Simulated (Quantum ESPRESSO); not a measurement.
## GaSb (F-43m): modes at Γ and the response to a field

Aim: the zone-centre modes of GaSb (F-43m).

Method: DFT LDA, scalar-relativistic, plane waves, GBRV ultrasoft pseudopotentials, in Quantum ESPRESSO 7.5.

Most raw output is cut from this account.

The database entry behind the starting cell differs from later determinations by our own check (about 0.4 % long), so it need not match the best structure at ambient conditions.

### Step 1. Set-up

It takes space group F-43m (No. 216, cubic). The conventional cell has a = 6.118 Å, b = 6.118 Å, c = 6.118 Å, α = 90.00°, β = 90.00°, γ = 90.00°. Nearest to Ga lie 4 Sb at 2.65 Å. Sb has 4 Ga at 2.65 Å nearest. Farther neighbours are not listed.

Coordinates:

```cif
data_structure
_symmetry_space_group_name_H-M 'F-43m'
_symmetry_Int_Tables_number 216
_cell_length_a 6.1180
_cell_length_b 6.1180
_cell_length_c 6.1180
_cell_angle_alpha 90.000
_cell_angle_beta 90.000
_cell_angle_gamma 90.000
_cell_volume 229.00
loop_
_atom_site_label
_atom_site_type_symbol
_atom_site_symmetry_multiplicity
_atom_site_Wyckoff_symbol
_atom_site_fract_x
_atom_site_fract_y
_atom_site_fract_z
_atom_site_occupancy
Ga1 Ga 4 a 0.00000 0.00000 0.00000 1
Sb1 Sb 4 d 0.25000 0.25000 0.75000 1
```

### Step 2. A probe with smearing

A cheap run with smearing and empty bands tells whether the crystal has a gap, which decides between fixed occupations and smearing later on.

The input, probe.in:

```
&CONTROL
  calculation = 'scf'
  prefix      = 'x'
  outdir      = './tmp'
  pseudo_dir  = './pseudo'
  tprnfor     = .true.
  tstress     = .true.
  verbosity   = 'high'
/
&SYSTEM
  ibrav       = 2
  celldm(1)   = 11.56134443
  nat         = 2
  ntyp        = 2
  ecutwfc     = 50.0
  ecutrho     = 400.0
  occupations = 'smearing'
  smearing    = 'gaussian'
  degauss     = 0.01
/
&ELECTRONS
  conv_thr         = 1.0d-07
  mixing_beta      = 0.7
  electron_maxstep = 100
/
ATOMIC_SPECIES
 Ga     69.7230  Ga.upf
 Sb    121.7600  Sb.upf
ATOMIC_POSITIONS crystal
 Ga     0.000000000   0.000000000   0.000000000
 Sb     0.250000000   0.250000000   0.250000000
K_POINTS automatic
 6 6 6 1 1 1
```

Started as:

```sh
$ OMP_NUM_THREADS=1 mpirun -n 4 pw.x -nk 4 -in probe.in > probe.out
```

Run time: 9.3 s. Hardware: 4 MPI ranks of Arm Neoverse V2, shared host.

Numbers from this step:

```
volume per atom   : 28.62 Å³
pressure          : -1.869 GPa
gap on the k-mesh : 0.4567 eV
```

A gap of 0.46 eV opens on this mesh, so the crystal is taken as an insulator; the start stands at -1.9 GPa.

### Step 3. Relaxation

The relaxation runs at a cutoff a fifth above that of the response, since stress converges more slowly with the basis than frequencies do. Forces and stress are brought to rest with tight thresholds.

The input, relax.in:

```
&CONTROL
  calculation   = 'vc-relax'
  prefix        = 'x'
  outdir        = './tmp'
  pseudo_dir    = './pseudo'
  tprnfor       = .true.
  tstress       = .true.
  forc_conv_thr = 2.0d-05
  etot_conv_thr = 1.0d-07
  nstep         = 40
/
&SYSTEM
  ibrav       = 2
  celldm(1)   = 11.56134443
  nat         = 2
  ntyp        = 2
  ecutwfc     = 60
  ecutrho     = 480.0
  occupations = 'fixed'
  nbnd        = 19
/
&ELECTRONS
  conv_thr         = 1.0d-11
  mixing_beta      = 0.7
  electron_maxstep = 100
/
&IONS
/
&CELL
  press_conv_thr = 0.2
/
ATOMIC_SPECIES
 Ga     69.7230  Ga.upf
 Sb    121.7600  Sb.upf
ATOMIC_POSITIONS crystal
 Ga     0.000000000   0.000000000   0.000000000
 Sb     0.250000000   0.250000000   0.250000000
K_POINTS automatic
 10 10 10 1 1 1
```

Started as:

```sh
$ OMP_NUM_THREADS=1 mpirun -n 4 pw.x -nk 4 -in relax.in > relax.out
```

Elapsed: 4 min, on 4 MPI ranks; 16 min of CPU time.

Relaxation path:

| step | energy less that of the first step (eV) | largest force (eV/Å) | pressure (GPa) | volume (Å³) |
| --- | --- | --- | --- | --- |
| 1 | 0.0000 | 0.0000 | -1.78 | 57.25 |
| 2 | -0.0049 | 0.0000 | -1.34 | 56.73 |
| 3 | -0.0097 | 0.0000 | -0.65 | 55.96 |
| 4 | -0.0110 | 0.0000 | 0.04 | 55.25 |
| 5 | -0.0110 | 0.0000 | 0.00 | 55.29 |
| 6 | -0.0110 | 0.0000 | 0.00 | 55.29 |
| 7 | -0.0097 | 0.0000 | 0.03 | 55.29 |

| conventional cell, symmetrised | before | after | change |
| --- | --- | --- | --- |
| a (Å) | 6.118 | 6.047 | -1.2 % |
| b (Å) | 6.118 | 6.047 | -1.2 % |
| c (Å) | 6.118 | 6.047 | -1.2 % |
| volume (Å³/atom) | 28.62 | 27.64 | -3.4 % |

Final coordinates:

```
CELL_PARAMETERS angstrom
-3.02365 0.00000 3.02365
0.00000 3.02365 3.02365
-3.02365 3.02365 0.00000
ATOMIC_POSITIONS crystal
Ga 0.00000 0.00000 0.00000
Sb 0.25000 0.25000 0.25000
```

The last row of the table of steps is pw.x's closing run on a basis chosen anew for the final cell, so its energy can jump.

Read from the output:

```
volume per atom   : 27.64 Å³
pressure          : 0.031 GPa
gap on the k-mesh : 0.4272 eV
```

The volume changes by -3.4 % from the cell with which this run began.

### Step 4. Ground state

Perturbation theory inherits every error of the wavefunctions, so the threshold is set near the limit of the arithmetic. With a gap, occupations are fixed, which also allows the response to an electric field.

The input, scf.in:

```
&CONTROL
  calculation = 'scf'
  prefix      = 'x'
  outdir      = './tmp'
  pseudo_dir  = './pseudo'
  tprnfor     = .true.
  tstress     = .true.
/
&SYSTEM
  ibrav       = 2
  celldm(1)   = 11.4277232
  nat         = 2
  ntyp        = 2
  ecutwfc     = 50.0
  ecutrho     = 400.0
  occupations = 'fixed'
  nbnd        = 19
/
&ELECTRONS
  conv_thr         = 1.0d-12
  mixing_beta      = 0.7
  electron_maxstep = 100
/
ATOMIC_SPECIES
 Ga     69.7230  Ga.upf
 Sb    121.7600  Sb.upf
ATOMIC_POSITIONS crystal
 Ga     0.000000000   0.000000000   0.000000000
 Sb     0.250000000   0.250000000   0.250000000
K_POINTS automatic
 8 8 8 1 1 1
```

Started as:

```sh
$ OMP_NUM_THREADS=1 mpirun -n 4 pw.x -nk 4 -in scf.in > scf.out
```

The job ended after 25 s (4 MPI ranks; 99 s of CPU time).

Read from the output:

* pressure: -0.072 GPa
* gap on the k-mesh: 0.4638 eV

The cell stands at -0.072 GPa, close enough for phonons.

### Step 5. Linear response at Γ

At q = 0 one unit cell holds all displacements; symmetry groups them into irreducible representations that are solved one by one. The response to a field gives ε∞ and the Born charges, which polar modes need.

The input, ph.in:

```
phonons
&INPUTPH
  prefix = 'x'
  outdir = './tmp'
  fildyn = 'g.dyn'
  tr2_ph = 1.0d-18
  epsil  = .true.
/
0.000000000000 0.000000000000 0.000000000000
```

Started as:

```sh
$ OMP_NUM_THREADS=1 mpirun -n 4 ph.x -nk 4 -in ph.in > ph.out
```

The job ended after 8.7 min (4 MPI ranks).

This step gave:

```yaml
miss_of_the_charge_sum_rule: 0.01273 e
largest_acoustic_frequency_at_the_zone_centre_before_the_sum_rule: -7.46 cm⁻¹
highest_optical_zone_centre_mode_no_lo_to_term: 226.6 cm⁻¹
lowest_optical_zone_centre_mode: 226.6 cm⁻¹
mean_high_frequency_dielectric_constant: 19.05
largest_born_charge_in_size_third_of_the_trace: 1.681 e
```

Born charge (rows field, columns displacement), before the sum rule (e), principal values of the symmetric part by kind of site:

| atom | atoms with these values | low | middle | high | mean |
| --- | --- | --- | --- | --- | --- |
| Ga1 | 1 | 1.67 | 1.67 | 1.67 | 1.67 |
| Sb2 | 1 | -1.68 | -1.68 | -1.68 | -1.68 |

In full for Sb2:

```
-1.68  0.00  0.00
 0.00 -1.68  0.00
 0.00  0.00 -1.68
```

High-frequency dielectric tensor:

```
19.05  0.00  0.00
 0.00 19.05  0.00
 0.00  0.00 19.05
```

The acoustic modes at Γ come out as far as 7.5 cm⁻¹ from zero, where they should vanish, a small numerical error; the Born charges miss their sum rule by 0.013 e, which is good.

### Step 6. Modes with the sum rule

A rigid shift of the crystal must cost nothing, but grids and finite bases break this; the acoustic sum rule is imposed before the matrix is diagonalised again. With Born charges the intensities follow, and the static dielectric tensor.

The input, dynmat.in:

```
&INPUT
  fildyn = 'g.dyn'
  asr    = 'simple'
  fileig = 'dynmat.eig'
  lperm  = .true.
/
```

Started as:

```sh
$ dynmat.x -in dynmat.in > dynmat.out
```

Elapsed: 0.47 s, on 1 thread.

Numbers from this step:

* highest optical zone-centre mode (no LO-TO term): 226.7 cm⁻¹
* lowest optical zone-centre mode: 226.7 cm⁻¹
* mean static dielectric constant: 20.15

Unit eigenvectors of the mass-weighted matrix after the sum rule; no LO-TO term. Modes at Γ, with each element's share of the kinetic energy:

| mode | frequency (cm⁻¹) | symmetry | Ga % | Sb % |
| --- | --- | --- | --- | --- |
| 1 | 0.0 | acoustic | 36 | 64 |
| 2 | 0.0 | acoustic | 36 | 64 |
| 3 | 0.0 | acoustic | 36 | 64 |
| 4 | 226.7 | T2 | 64 | 36 |
| 5 | 226.7 | T2 | 64 | 36 |
| 6 | 226.7 | T2 | 64 | 36 |

Displacements in mode 6 (226.7 cm⁻¹), the largest set to 1:
```
Ga1  0.00  1.00  0.00
Sb2  0.00 -0.57  0.00
```

Degenerate modes summed, no LO-TO term. Infrared lines, with heights relative to the strongest:

| position (cm⁻¹) | lines merged | label | IR intensity, relative |
| --- | --- | --- | --- |
| 227 | 3 | T2 | 100 |

Static dielectric tensor (ions relaxed, fixed cell):

```
20.15  0.00  0.00
 0.00 20.15  0.00
 0.00  0.00 20.15
```

The rule moves no optical mode by more than 0.2 cm⁻¹.

### Step 7. Modes along a direction of q (1 0 0)

A longitudinal polar mode sets up a macroscopic field that stiffens it; the term hangs on the direction from which q goes to zero.

The input, dynmat.in:

```
&INPUT
  fildyn = 'g.dyn'
  asr    = 'simple'
  fileig = 'dynmat.eig'
  q(1)   = 1.0
  q(2)   = 0.0
  q(3)   = 0.0
/
```

Started as:

```sh
$ dynmat.x -in dynmat.in > dynmat.out
```

The job ended after 0.47 s (1 thread).

Numbers from this step:

```
highest mode moved by the LO-TO term : 233.1 cm⁻¹
```

Zone-centre frequencies as printed; negative means imaginary. Modes:

| mode | frequency (cm⁻¹) |
| --- | --- |
| 1 | 0 |
| 2 | 0 |
| 3 | 0 |
| 4 | 226.7 |
| 5 | 226.7 |
| 6 | 233.1 |

The field moves one mode, from 227 to 233 cm⁻¹; the others stay.

### Step 8. Summary of results

```
space group after relaxation                                           : F-43m
volume per atom                                                        : 27.6 Å³
gap on the k-mesh                                                      : 0.464 eV
highest optical zone-centre mode (no LO-TO term)                       : 226.7 cm⁻¹
highest mode moved by the LO-TO term                                   : 233.1 cm⁻¹
mean high-frequency dielectric constant                                : 19.1
largest Born charge in size (third of the trace)                       : 1.68 e
mean static dielectric constant                                        : 20.1
imaginary optical modes at the zone centre (no q mesh in this session) : none
```

At the LDA level the optical modes of GaSb (F-43m) at the zone centre (no LO-TO term) lie at 227 cm⁻¹. Along the directions run, the highest mode that the macroscopic field moves lies at 233 cm⁻¹. Lattice motion raises the mean dielectric constant from 19.05 to 20.15. The Lyddane-Sachs-Teller relation holds: (ωLO/ωTO)² is 1.06 and ε₀/ε∞ is 1.06. These are harmonic frequencies at zero temperature: anharmonic shifts and linewidths and thermal expansion are left out. Spin-orbit coupling is left out, which can matter for the heavy elements here.

[Host names and launcher messages were left out of these logs when they were recorded.]

[Logs are printed without paths, hosts, clocks, repeated set-up lines and the standing remarks that a program may print on its own settings, such as how far it seeks lower states.]

[Hosts, paths, dates, database ids (printed as entryN), source tags and the programs' standing remarks are cut or masked in the printed files.]
